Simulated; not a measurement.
**MgO (Fm-3m):V_O-V_Mg, thermodynamic levels from a 54-atom cell**

Aim: at which Fermi levels does V_O-V_Mg in MgO (Fm-3m) change its charge? The model is a cell of 54 host atoms with 1 O and 1 Mg taken out.

Main program and level: unnamed code; place-levels on r2SCAN runs: charge-transition levels and formation energies with image-charge correction and potential alignment at the atomic sites; PAW set soft_1.

Experimental background.

For MgO, rocksalt (bulk crystal), “Electronic structure of alkaline earth and post-transition metal oxides” (2009, arxiv:0908.1581) quotes earlier work: band gap (literature experimental gap) 7.83 eV [Literature value based on experiment; other listed experimental values range from 7.7 to …].

This is a report of a sequence of runs, with most program output left out.

## 1. Starting point

The cell holds 52 atoms: 26 Mg and 26 O. Cell: a = 8.925 Å, b = 8.925 Å, c = 8.925 Å, α = 60.0°, β = 60.0°, γ = 60.0°. It derives from MgO (space group Fm-3m). Nearest the centre at fractional (0.417, 0.583, 0.583): Mg28 at 2.35 Å, Mg32 at 2.35 Å, O12 at 2.35 Å, Mg45 at 2.35 Å, Mg49 at 2.35 Å, O29 at 2.35 Å, O16 at 2.35 Å, O33 at 2.35 Å.

Known beforehand: the electronic dielectric constant, 3.24, and the static one, 10.37, from a response run on this crystal (DFPT, PBEsol) at that run's own cell.

The cell's shortest repeat is 8.9 Å.

## 2. What was run first

Levels follow from differences of total energies between charge states, each relaxed by itself.

Each atom starts 0.05 Å or so off its site in a random direction: a symmetric start keeps its symmetry, and would miss off-centre moves and Jahn–Teller distortions. Forces are taken at one point at (¼, ¼, ¼). The cell holds 1 electron more than the neutral one, with a uniform background that keeps it neutral on the whole. The electron count is odd, so at least one spin is unpaired; this run locks the moment at 1 μB.

The sampling was tested on the host first: at the k-points planned (1x1x1 shifted 0.25 0.25 0.25) its energy lies 0.020 eV an atom from the dense-mesh value, under the bound of 0.02 eV set for this test; that bounds the host's error, not the defect's.

One state's input; the others differ in charge, spin, start and seed, and in occupations where the table says so.

Contents of qm1_M1.relax/input.yaml:

```yaml
crystal:
  lattice:
    - [0.0, 6.31124291, 6.31124291]
    - [6.31124291, 0.0, 6.31124291]
    - [6.31124291, 6.31124291, 0.0]
  atoms:
    - { symbol: Mg, position: [0.0, 0.0, 0.0] }
    - { symbol: O, position: [0.16666667, 0.16666667, 0.16666667] }
[... 7 atom lines left out ...]
    - { symbol: O, position: [0.16666667, 0.5, 0.5] }
[... 1 atom line left out ...]
    - { symbol: O, position: [0.16666667, 0.5, 0.83333333] }
[... 3 atom lines left out ...]
    - { symbol: O, position: [0.16666667, 0.83333333, 0.5] }
    - { symbol: Mg, position: [0.0, 0.66666667, 0.66666667] }
    - { symbol: O, position: [0.16666667, 0.83333333, 0.83333333] }
[... 2 atom lines left out ...]
    - { symbol: Mg, position: [0.33333333, 0.0, 0.33333333] }
    - { symbol: O, position: [0.5, 0.16666667, 0.5] }
[... 1 atom line left out ...]
    - { symbol: O, position: [0.5, 0.16666667, 0.83333333] }
    - { symbol: Mg, position: [0.33333333, 0.33333333, 0.0] }
    - { symbol: O, position: [0.5, 0.5, 0.16666667] }
[... 1 atom line left out ...]
    - { symbol: Mg, position: [0.33333333, 0.33333333, 0.66666667] }
    - { symbol: O, position: [0.5, 0.5, 0.83333333] }
[... 1 atom line left out ...]
    - { symbol: O, position: [0.5, 0.83333333, 0.16666667] }
    - { symbol: Mg, position: [0.33333333, 0.66666667, 0.33333333] }
    - { symbol: O, position: [0.5, 0.83333333, 0.5] }
[... 9 atom lines left out ...]
    - { symbol: Mg, position: [0.66666667, 0.33333333, 0.33333333] }
    - { symbol: O, position: [0.83333333, 0.5, 0.5] }
    - { symbol: Mg, position: [0.66666667, 0.33333333, 0.66666667] }
[... 3 atom lines left out ...]
    - { symbol: Mg, position: [0.66666667, 0.66666667, 0.33333333] }
[... 1 atom line left out ...]
    - { symbol: Mg, position: [0.66666667, 0.66666667, 0.66666667] }
    - { symbol: O, position: [0.83333333, 0.83333333, 0.83333333] }
  host:
    repeats: [3, 3, 3]
    atoms:
      - { symbol: Mg, position: [0.0, 0.0, 0.0] }
      - { symbol: O, position: [0.5, 0.5, 0.5] }
total_charge: -1
basis:
  ecutwfc: 500
  xc_grid: 2
hamiltonian:
  xc: r2scan
  pseudopotentials: { kind: paw, paw: { folder: soft_1 } }
kpoints:
  mp_grid: { grid: [1, 1, 1], shift: [0.25, 0.25, 0.25] }
magnetization:
  spin_polarized: true
  initial_magnetization: 1
  spin_locking: { lock_magnetization: hard }
scf:
  occupations: { method: fixed }
  max_iter: 80
output:
  forces: true
  charged_corrections:
    epsilon: 3.24
    static_epsilon: 10.37
    defect_position: [0.416667, 0.583333, 0.583333]
relax:
  f_tol: 0.02
  max_steps: 80
  random_displacement: { amplitude: 0.05, seed: 9586 }
checkpoint:
  write: "../qm1_M1.relax.run"
  compress: false
  write_wavefunctions: true
  write_every: 100000
```

Started as:

```console
dft run input.yaml --threads 4 --pin off --max-ram 7536MiB --backend cpu --events-out ev --progress --plain --runs-dir out
```

The relaxed structure is kept and the sampling changed to a 2×2×2 shifted mesh.

The run of this state that the levels use, under r2SCAN:

Contents of qm1_M1.point/input.yaml:

```yaml
crystal:
  checkpoint: "../qm1_M1.relax.run"
  host: checkpoint
total_charge: -1
basis:
  ecutwfc: 500
  xc_grid: 2
hamiltonian:
  xc: r2scan
  pseudopotentials: { kind: paw, paw: { folder: soft_1 } }
kpoints:
  mp_grid: { grid: [2, 2, 2], shift: [0.5, 0.5, 0.5] }
magnetization:
  spin_polarized: true
  initial_magnetization: 1
  spin_locking: { lock_magnetization: hard }
scf:
  occupations: { method: fermi_dirac, width: 0.01 }
  max_iter: 80
output:
  forces: true
  eigenvalues: true
  charged_corrections:
    epsilon: 3.24
    static_epsilon: 10.37
    defect_position: [0.416667, 0.583333, 0.583333]
  eigenstates: { localisation: true }
  populations: true
  efg: {}
checkpoint:
  read: "../qm1_M1.relax.run"
  write: "../qm1_M1.point.run"
  compress: false
  write_wavefunctions: false
  write_every: 100000
```

Relaxations under r2SCAN at one point at (¼, ¼, ¼); times on 4 threads of Arm Neoverse V1, shared host:

```csv
charge,moment (μB),occupations,outcome,steps,largest displacement against the far atoms (Å),time
−1,1,fixed,converged,5,0.13,2.5 min
0,0,fixed,converged,5,0.19,67 s
0,2,fixed,converged,8,0.13,6.1 min
+1,1,fixed,converged,8,0.19,7.1 min
```

Single points under r2SCAN at a 2×2×2 shifted mesh; times on 4 threads of Arm Neoverse V1, shared host:

```csv
charge,moment (μB),occupations,outcome,time
−1,1,fermi-dirac,converged,2.5 min
0,0,fermi-dirac,converged,60 s
0,2,fermi-dirac,converged,3.5 min
+1,1,fermi-dirac,converged,5 min
```

Distances (Å) from the ideal centre to the nearest atoms after relaxation with r2SCAN:

```csv
charge,moment (μB),1.,2.,3.,4.,5.,6.
−1,1,Mg 2.40,Mg 2.41,Mg 2.41,Mg 2.41,O 2.45,O 2.46
0,0,O 2.45,O 2.45,O 2.46,O 2.46,Mg 2.50,Mg 2.50
0,2,Mg 2.40,Mg 2.40,Mg 2.41,Mg 2.41,O 2.44,O 2.45
+1,1,O 2.45,O 2.45,O 2.46,O 2.46,Mg 2.49,Mg 2.50
```

## 3. Levels against the band edges, r2SCAN

A charged cell interacts with its images and the background, and its potential has another zero than the host's. place-levels removes the first by a point-charge model, screened by the static dielectric constant since the ions have relaxed around the charge, and the second by comparing potentials at atoms far from the defect.

The host is a run of the defect-free crystal in the same cutoffs, grids and k-points, so that basis and sampling errors cancel in part in the differences. The host is run in a cell of 2 atoms on a matching mesh. Its band edges are searched through the zone by a band path, so the gap is smaller than, or equal to, that on the mesh. Chemical potentials are energies per atom of O (O2 molecule) and Mg (hcp), run with the same functional and cutoff.

Contents of levels.point.yaml:

```yaml
host:
  run: host.point.run
states: [qm1_M1.point.run, q0.point.run, q0_M2.point.run, qp1_M1.point.run]
geometry_from:
  qm1_M1.point.run: qm1_M1.relax.run
  q0.point.run: q0.relax.run
  q0_M2.point.run: q0_M2.relax.run
  qp1_M1.point.run: qp1_M1.relax.run
chemical_potentials:
  O:
    energy: -565.989614
    dataset: <sha256 of the dataset>
  Mg:
    energy: -1926.407918
    dataset: "<sha256 of the dataset>"
epsilon: 3.24
static_epsilon: 10.37
vertical:
  - { from: qm1_M1.point.run, to: qm1_M1.point_neutral.run }
  - { from: qp1_M1.point.run, to: qp1_M1.point_neutral.run }
```

Started as:

```console
dft place-levels levels.point.yaml -- --threads 4 --pin off --max-ram 7536MiB
```

The job ended after 0.41 s (4 threads of Arm Neoverse V1, shared host).

Levels between the charges placed, in eV above the valence top:

```csv
,gap (eV),(+1/0),(0/−1)
r2SCAN,5.68,0.00,3.03
```

Corrections by state:

```csv
charge,moment (μB),image terms and alignment (eV),band filling (eV),ε used,"over the lowest of its charge, as the program ranks them, band filling apart (eV)"
+1,1.0,-0.323,-0.029,10.37,0.000
0,0.0,0.000,-,-,0.000
−1,1.0,0.749,-,10.37,0.000
0,2.0,0.000,-,-,2.660
```

The charged structures listed were also run neutral, and place-levels reads from each pair, by the potential or the spins, how wide the charge is by which they differ; that can be the carrier of either run.

```csv
charge,rms radius (Å),spread where it is widest against the cell (Å),wide from (Å),reading
+1,2.6,1.68,1.26,wide
−1,1.0,0.58,1.26,narrow
```

The neutral runs of these pairs need not share the spin of the lowest neutral state, and very wide values only mean spread over the cell.

From the program's caveats on the states, each cut to its opening words:

- charge +1 (1 μB): it parts from the run at its places by a charge that spreads by about 1.7 Å along one vector (1.3 Å or more is wide), by its potential at epsilon 3.24, taken [...]
- charge +1 (1 μB): a band-filling correction moves a carrier to the host's band edge, which changes its energy by -0.029 eV
- charge +1 (1 μB), 0, −1 (1 μB), 0 (2 μB): its alignment with the host at atomic sites is doubtful: the cell is too small to show whether the defect's potential has decayed: take a larger one
- charge +1 (1 μB): the far atoms show a dipole or second moment of the defect's charge, for which the correction takes or leaves out 2.564 eV: further moments aren't read, and [...]
- charge +1 (1 μB), −1 (1 μB), 0 (2 μB): flagged: stability check not made
- charge 0: the far atoms show a dipole or second moment of the defect's charge, for which the correction takes or leaves out 5.402 eV: further moments aren't read, and [...]
- charge −1 (1 μB): the far atoms show a dipole or second moment of the defect's charge, for which the correction takes or leaves out 2.86 eV: further moments aren't read, and the [...]
- charge 0 (2 μB): the far atoms show a dipole or second moment of the defect's charge, for which the correction takes or leaves out 1.203 eV: further moments aren't read, and [...]
- charge 0 (2 μB): its moments are held at its close (magnetization.spin_locking), by a field of 1.217 eV a Bohr magneton, and its energy and levels are of the state that this [...]

The host's formation energy from the elements is -2.963 eV per atom; it sets how far the chemical potentials can move.

Limit set by the element alone; other compounds of these elements are not counted. Chemical potentials from the elements' reference states: Mg 0.00 eV, O -5.93 eV. Formation energy by charge state (Mg-rich; gap 5.68 eV):

```csv
charge,at valence top (eV),at conduction bottom (eV),correction included (eV)
+1,4.21,9.88,-0.35
0,4.21,4.21,0.00
−1,7.23,1.55,0.75
```

| Fermi level (eV) | lowest formation energy (eV) |
| --- | --- |
| 0.00 | 4.21 |
| 0.52 | 4.21 |
| 1.03 | 4.21 |
| 1.55 | 4.21 |
| 2.06 | 4.21 |
| 2.58 | 4.21 |
| 3.10 | 4.13 |
| 3.61 | 3.62 |
| 4.13 | 3.10 |
| 4.65 | 2.59 |
| 5.16 | 2.07 |
| 5.68 | 1.55 |

Limit set by the element alone; other compounds of these elements are not counted. Chemical potentials from the elements' reference states: O 0.00 eV, Mg -5.93 eV. Formation energy by charge state (O-rich; gap 5.68 eV):

```csv
charge,at valence top (eV),at conduction bottom (eV),correction included (eV)
+1,4.21,9.88,-0.35
0,4.21,4.21,0.00
−1,7.23,1.55,0.75
```

```csv
Fermi level (eV),lowest formation energy (eV)
0.00,4.21
0.52,4.21
1.03,4.21
1.55,4.21
2.06,4.21
2.58,4.21
3.10,4.13
3.61,3.62
4.13,3.10
4.65,2.59
5.16,2.07
5.68,1.55
```

## 4. The same at the relaxations' own k-points

The relaxations' own energies give the levels at their sampling, for comparison.

Contents of levels.relax_mesh.yaml:

```yaml
host:
  run: host.relax.run
states: [qm1_M1.relax.run, q0.relax.run, q0_M2.relax.run, qp1_M1.relax.run]
chemical_potentials:
  O:
    energy: -565.989614
    dataset: <sha256 of the dataset>
  Mg:
    energy: -1926.407918
    dataset: "<sha256 of the dataset>"
```

Started as:

```console
dft place-levels levels.relax_mesh.yaml -- --threads 4 --pin off --max-ram 7536MiB
```

Run time: 0.15 s. Hardware: 4 threads.

Levels between neighbouring charges, in eV above the valence top:

```csv
,gap (eV),(+1/0),(0/−1)
"one point at (¼, ¼, ¼)",5.66,0.00,2.84
a 2×2×2 shifted mesh,5.68,0.00,3.03
```

Going from one point at (¼, ¼, ¼) to a 2×2×2 shifted mesh moves the levels that carry no band-filling term by up to 0.19 eV and formation energies against the elements by up to 0.28 eV; band-filling terms, which differ between samplings, are in these energies.

## 5. Summary of results

- gap of the host: 5.68 eV (r2SCAN)
- level (plus 1/0): 0.00 eV above the valence top (-0.03 eV above the valence top without the band-filling term)
- level (0/minus 1): 3.03 eV above the valence top
- lowest of the charges placed, just above the valence top (0.02 eV): 0
- lowest of the charges placed, just below the conduction bottom (0.02 eV): −1
- lowest formation energy at mid-gap of the charges run, Mg-rich: 4.21 eV
- lowest formation energy at mid-gap of the charges run, O-rich: 4.21 eV

What this shows: Of the charges placed (−1, 0 and +1), the lowest changes at 3.03 eV (0/−1) above the valence top, in a gap of 5.68 eV. Charges below −1 were not placed, so these runs say nothing of levels that involve them. States placed: +1 at 1 μB; 0 at 0 μB and 2 μB; −1 at 1 μB. Other spin states or structures, where not listed, weren't placed. The program finds carriers beyond a band edge of the host and adds a band-filling term at charge +1 (-0.03 eV); steps to such a charge show no bound level, and a defect level inside a band would be read the same way. Going from one point at (¼, ¼, ¼) to a 2×2×2 shifted mesh moves the levels that carry no band-filling term by up to 0.19 eV and formation energies against the elements by up to 0.28 eV; band-filling terms, which differ between samplings, are in these energies. The program doubts the alignment of potentials for at least one state, a sign that the cell is small. What this leaves open: the images are only 8.9 Å apart; r2SCAN makes the gap too small and tends to spread out bound carriers; where a gas molecule sets a chemical potential or the host's formation energy, its binding is uncorrected; force components of up to 0.20 eV/Å remain in a run at the final settings.

Computed beside measured:

```
                             quantity  measured           r2SCAN
band gap (least gap of the host) (eV)      7.83  5.68 (-2.15 eV)
```

Measured values from arxiv:0908.1581 (2009).

How well it matches: The band gap is off by -2.15 eV: a clear miss. Local and semilocal functionals usually give gaps below the measured ones. Zero-point and thermal motion shift the measured gap.

[Logs are printed without paths, hosts, clocks, repeated set-up lines and the standing remarks that a program may print on its own settings, such as how far it seeks lower states.]

[Hosts, paths, dates, database ids (printed as entryN), source tags and the programs' standing remarks are cut or masked in the printed files.]

[Where a table of states has a column of steps, it counts the stored structures, which are thinned; the runs took as many ionic steps or more.]

[A defect's name tells the site on which it was built; relaxed atoms can leave that site.]

[For some hosts the program warned that the k-mesh of the response run may be too coarse for force constants and the static dielectric constant; such warnings are not shown here.]
